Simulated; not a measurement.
# Optical spectrum of PtSe2 (Sudovikovite), level by level

Aim: to see which settings the spectrum of PtSe2 (Sudovikovite) depends on, and what each costs. The cell comes from an older database entry, whose edges can differ from later determinations, mostly by under a per cent.

Calculated with an electronic-structure code; DFT, PBE, plane-wave PAW, default files, scalar-relativistic, independent-particle optical response without local fields.

This is a report of a sequence of runs, with most program output left out.

The database entry behind the starting cell has ideal inner coordinates that were not refined, so it need not match the best structure at ambient conditions.

### Step 1. The starting structure

The structure is trigonal, space group P-3m1 (No. 164). Conventional cell: a = 3.724 Å, b = 3.724 Å, c = 5.062 Å, α = 90.00°, β = 90.00°, γ = 120.00°. Pt has 6 Se at 2.49 Å nearest. Se has 3 Pt at 2.49 Å nearest. Farther neighbours and most contacts between anions are not listed.

Structure file:

```cif
data_structure
_symmetry_space_group_name_H-M 'P 1'
_symmetry_Int_Tables_number 1
_cell_length_a 3.7240
_cell_length_b 3.7240
_cell_length_c 5.0620
_cell_angle_alpha 90.000
_cell_angle_beta 90.000
_cell_angle_gamma 120.000
_cell_volume 60.80
loop_
_atom_site_label
_atom_site_type_symbol
_atom_site_fract_x
_atom_site_fract_y
_atom_site_fract_z
_atom_site_occupancy
Pt1 Pt 0.00000 0.00000 0.00000 1
Se2 Se 0.66667 0.33333 0.75000 1
Se3 Se 0.33333 0.66667 0.25000 1
```

### Step 2. Spectrum

The spectrum is a sum over vertical transitions between filled and empty bands at the fixed density, so many empty bands are needed.

input.yaml

```yaml
crystal:
  lattice:
    - [3.724, 0.0, 0.0]
    - [-1.862, 3.2250786037, 0.0]
    - [0.0, 0.0, 5.062]
  atoms:
    - { symbol: Pt, position: [0.0, 0.0, 0.0] }
    - { symbol: Se, position: [0.6666666667, 0.3333333333, 0.75] }
    - { symbol: Se, position: [0.3333333333, 0.6666666667, 0.25] }
kpoints:
  mp_grid: { grid: [9, 9, 6] }
scf:
  occupations: { method: fermi_dirac, width: 0.05 }
hamiltonian:
  xc: pbe
  pseudopotentials: { kind: paw }
output:
  optics:
    e_range: [0, 20]
    de: 0.05
    sigma: 0.1
    drude_damping: 0.03
    nscf_kmesh: { grid: [12, 12, 7] }
    bands: { spectra_wanted_up_to: 20 }
```

On the command line:

```sh
$ dft run input.yaml --threads 4 --pin off --max-ram 8192MiB --backend cpu --events-out ev --progress --plain --runs-dir out
```

The job ended after 2.5 min (4 threads of Intel Xeon 6975P-C (Granite Rapids), shared host; peak memory 1.6 GiB; 9.8 min of CPU time).

Numbers from this step:

```
main peak of the optical conductivity above 1 eV, first axis : 1.278 eV
Drude plasma energy, first axis                              : 2.071 eV
bands summed                                                 : 61
spectra valid up to                                          : 30.80 eV
program's estimate of the k-sum error in Im epsilon          : 0.04 %
electrons in the f-sum                                       : 26.03
```

The Im ε has structure finer than the step of the table below, so its rows give means over 1 eV, whole bins alone (the curve runs from 0.3 to 20 eV). Peaks (eV: height): E ∥ x or y 1.2: 51.5; E ∥ z 1.1: 30.8, 2.7: 19.3, 5.0: 11.7.

Table of Im ε by photon energy; means over each step:

```
photon energy (eV)  E ∥ x or y  E ∥ z
                 1        28.8   20.6
                 2        27.2   13.5
                 3        18.0   14.4
                 4        6.93   4.92
                 5        5.36   7.97
                 6        6.84   7.13
                 7        7.34   4.59
                 8        5.04   3.82
                 9        2.78   3.32
                10        2.86   3.71
                11        3.83   4.70
                12        3.87   3.40
                13        2.59   3.05
                14        2.03   2.43
                15        1.79   2.17
                16        1.25   1.64
                17        1.02   1.17
                18       0.899   1.08
                19       0.686  0.987
```

### Step 3. Functional LDA

Another local or semilocal functional on the same cell shows how much of the result is the choice of functional.

This step: DFT, LDA, plane-wave PAW, default files, scalar-relativistic, independent-particle optical response without local fields.

Changes to input.yaml since step 2:

```diff
@@ -14,3 +14,3 @@
 hamiltonian:
-  xc: pbe
+  xc: lda
   pseudopotentials: { kind: paw }
```

Wall time 2.5 min (4 threads); peak memory 1.6 GiB.

This step gave:

| Quantity | Value |
| --- | --- |
| main peak of the optical conductivity above 1 eV, first axis | 2.681 eV |
| Drude plasma energy, first axis | 2.309 eV |

The runs together, line E ∥ x or y. Table of Im ε, E ∥ x or y by photon energy; read off at these points:

```
photon energy (eV)  base run  functional LDA
              0.50      4.33            6.23
              1.00      32.6            38.8
              1.20      50.1            52.5
              1.25      51.5            51.6
              1.50      35.0            33.9
              2.00      26.0            26.6
              2.50      25.8            25.9
              3.00      17.7            16.7
              3.50      9.88            9.66
              4.00      6.50            6.19
              4.50      5.39            5.26
              5.00      6.02            5.96
              5.50      6.42            6.92
              6.00      6.88            6.90
              6.50      7.11            7.24
              7.00      7.63            7.23
              7.50      6.56            6.06
              8.00      4.99            5.10
              8.50      3.94            3.54
              9.00      2.67            2.56
              9.50      2.24            2.19
             10.00      2.82            2.95
             10.50      3.65            3.62
             11.00      3.70            3.82
             11.50      4.22            4.10
             12.00      3.95            3.74
             12.50      3.18            2.98
             13.00      2.67            2.58
             13.50      2.05            2.00
             14.00      1.99            1.99
             14.50      2.10            2.06
             15.00      1.79            1.73
             15.50      1.49            1.45
             16.00      1.28            1.27
             16.50      1.02            1.02
             17.00      1.01            1.03
             17.50      1.05            1.06
             18.00     0.918           0.909
             18.50     0.798           0.805
             19.00     0.657           0.661
             19.50     0.621           0.636
             20.00     0.619           0.625
```

The conductivity's main peak above 1 eV goes from 1.28 to 2.68 eV and the Drude plasma energy along the first axis goes from 2.07 to 2.31 eV, at about the same cost.

### Step 4. Functional r2SCAN

The geometry of step 2 again, with the functional and the cutoff changed.

One rung up from the GGA: a meta-GGA.

This step: DFT, r2SCAN, plane-wave PAW, default files, scalar-relativistic, independent-particle optical response without local fields.

Changes to input.yaml since step 3:

```diff
@@ -14,3 +14,3 @@
 hamiltonian:
-  xc: lda
+  xc: r2scan
   pseudopotentials: { kind: paw }
```

Total energies of two functionals don't compare. The cutoff isn't typed and follows the default for these files.

Elapsed: 2.7 min, on 4 threads; peak memory 1.8 GiB.

This step gave:

- main peak of the optical conductivity above 1 eV, first axis: 1.424 eV
- Drude plasma energy, first axis: 1.567 eV
- spectra valid up to: 32.28 eV
- electrons in the f-sum: 27.17

The Im ε, E ∥ x or y has structure finer than the step of the table below, so its rows give means over 1 eV, whole bins alone (the curve runs from 0.3 to 20 eV). Peaks (eV: height): base run 1.2: 51.5; functional r2SCAN 1.4: 46.9.

The runs together, line E ∥ x or y. Table of Im ε, E ∥ x or y by photon energy; means over each step:

```
photon energy (eV)  base run  functional r2SCAN
                 1      28.8               19.7
                 2      27.2               27.1
                 3      18.0               20.0
                 4      6.93               7.85
                 5      5.36               4.99
                 6      6.84               5.47
                 7      7.34               6.72
                 8      5.04               6.05
                 9      2.78               3.67
                10      2.86               2.23
                11      3.83               3.10
                12      3.87               3.82
                13      2.59               3.42
                14      2.03               2.31
                15      1.79               2.00
                16      1.25               1.59
                17      1.02               1.13
                18     0.899              0.956
                19     0.686              0.855
```

The conductivity's main peak above 1 eV goes from 1.28 to 1.42 eV and the Drude plasma energy along the first axis goes from 2.07 to 1.57 eV, at about the same cost.

### Step 5. Spin-orbit coupling

Does spin-orbit coupling matter here? It needs spinor wave functions, so it costs several times more.

This step: DFT, PBE, plane-wave PAW, default files, with spin-orbit coupling, independent-particle optical response without local fields.

Changes to input.yaml since step 4:

```diff
@@ -14,4 +14,7 @@
 hamiltonian:
-  xc: r2scan
-  pseudopotentials: { kind: paw }
+  xc: pbe
+  pseudopotentials: { kind: paw_fr }
+magnetization:
+  noncollinear: true
+  spin_orbit: true
 output:
```

The job ended after 14 min (4 threads; peak memory 5 GiB).

The run was cut off at the time limit after its SCF cycle had converged; no result of it is taken.

### Step 6. The ladder

Missteps, static runs and runs along another axis are left out of this table.

Times are for 4 threads of Intel Xeon 6975P-C (Granite Rapids), shared host. The runs compared:

```
no.                run  main peak of the optical conductivity above 1 eV, first axis (eV)  Drude plasma energy, first axis (eV)     time  memory (GiB)
  1           spectrum                                                              1.278                                 2.071  2.5 min           1.6
  2     functional LDA                                                              2.681                                 2.309  2.5 min           1.6
  3  functional r2SCAN                                                              1.424                                 1.567  2.7 min           1.8
```

### Step 7. Results

```
main peak of the optical conductivity above 1 eV, first axis : 1.28 eV
Drude plasma energy, first axis                              : 2.07 eV
```

What this shows: The Drude plasma energy along the first axis moves most in “functional r2SCAN” (-24 %) and “functional LDA” (+11 %). Along x the bare Drude plasma energy is 2.1 eV; Re ε first rises through zero at 0.34 eV, far lower, because interband transitions screen the carriers. Im ε is 5.3 there, so the loss peak at that energy is weak. In the base run ε includes the program's bounded estimate of what the bands above those summed add. The carriers' damping of 0.03 eV is typed, not computed; at 0.8 eV the carriers give 2 % of Im ε along the first axis; the rest comes from the sum over bands, which at low energy also holds close bands and the noise of the mesh. The run has no spin polarisation; magnetic order or correlation, untested here, could change the spectrum. Spin-orbit coupling is left out of the base run although heavy atoms are present. The Fermi-Dirac width of 0.05 eV acts as an electron temperature of 580 K in the carriers' term. Besides steps told in other documents, this task had 1 step that ran out of time; those not told in a step above aren't shown.

[Logs are printed without paths, hosts, clocks, repeated set-up lines and the standing remarks that a program may print on its own settings, such as how far it seeks lower states.]

[Hosts, paths, dates, database ids (printed as entryN), source tags and the programs' standing remarks are cut or masked in the printed files.]
